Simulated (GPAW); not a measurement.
Consider MgSe (F-43m).

```xyz
2
Lattice="0.0000 2.9689 2.9689 2.9689 0.0000 2.9689 2.9689 2.9689 0.0000" Properties=species:S:1:pos:R:3 pbc="T T T"
Se    4.4534    4.4534    4.4534
Mg    0.0000    0.0000    0.0000
```

Absorber: atom 2, with 4 Se at 2.57 Å (tetrahedral, site symmetry -43m). Method: GPAW, LDA, full core hole (charged cell), 8-atom cell with 5.9 Å between holes, 4×4×4 k points, dipole transitions, Gaussian full width 0.9 eV up to 4 eV, rising linearly to 3.5 eV at 25 eV.

**Question.** Where do the maxima of the Mg K edge fall?

Main maxima up to 24 eV above the zero (height): 2.6 eV (1.83), 4.7 eV (2.82), 7.3 eV (1.03), 11.4 eV (1.08) and 16.4 eV (0.84). A K edge sees empty p states on the absorber. The total-energy difference plus the lowest empty eigenvalue puts the zero at 1308.28 eV. One term is added: -12.89 eV, since the hole is spin-paired here and a spin-polarised one costs that much less in the free atom (computed apart). The photon energy is then 1295.39 eV. The tabulated edge of the element is 1303 eV. The functional and the charged cell's background leave an error in such absolute values: in the free atom LDA prices this hole 6.5 eV below PBE (computed apart), and PBE is itself good to a few eV.

The Mg K spectrum (energy from the lowest empty level; intensity scaled to a mean of 1 over the first 20 eV):

```csv
E (eV),intensity
-2.00,0.00
-1.25,0.00
-0.50,0.00
0.25,0.01
1.00,0.25
1.75,0.73
2.50,1.81
3.25,1.60
4.00,2.21
4.75,2.81
5.50,1.24
6.25,0.77
7.00,1.01
7.75,0.99
8.50,0.89
9.25,0.80
10.00,0.86
10.75,1.01
11.50,1.08
12.25,1.02
13.00,0.88
13.75,0.69
14.50,0.65
15.25,0.74
16.00,0.83
16.75,0.83
17.50,0.79
18.25,0.76
19.00,0.75
19.75,0.72
20.50,0.67
21.25,0.65
22.00,0.66
22.75,0.67
23.50,0.64
24.25,0.59
25.00,0.56
25.75,0.55
26.50,0.56
27.25,0.59
28.00,0.61
28.75,0.63
29.50,0.65
30.25,0.66
31.00,0.65
```

The holes are only 5.9 Å apart, so the shape is probably not converged with cell size; no larger cell was run here. The mesh is coarse (0.26 Å⁻¹ between points), so small maxima may be mesh ripples. The structure is a computed Materials Project entry and may be a hypothetical form.

Run times and hardware (GPAW, LDA, MgSe, cutoff 430 eV), all on 2 MPI ranks of Arm Neoverse V1, shared host:

| run | atoms | k-mesh | spectrum's k-mesh | empty bands | core hole | wall time |
| --- | --- | --- | --- | --- | --- | --- |
| SCF | 2 | 7×7×7 | – | – | – | 6.5 s |
| core-level spectrum | 8 | 3×3×3 | 4×4×4 | 127 | FCH | 1.7 min |

[Banner, clock and machine lines of the logs are left out without a mark of their own.]

[Logs are printed without paths, hosts, clocks, repeated set-up lines and the standing remarks that a program may print on its own settings, such as how far it seeks lower states.]

[Hosts, paths, dates, database ids (printed as entryN), source tags and the programs' standing remarks are cut or masked in the printed files.]

[Lists of maxima count a maximum above −3 eV only where it reaches 4 % of the highest in the window and stands out from its surroundings by 2 % of it (1.5 % where it reaches 55 %); shoulders and weaker maxima are passed over, and of the rest the first, up to two pre-edge ones and the few strongest are named.]
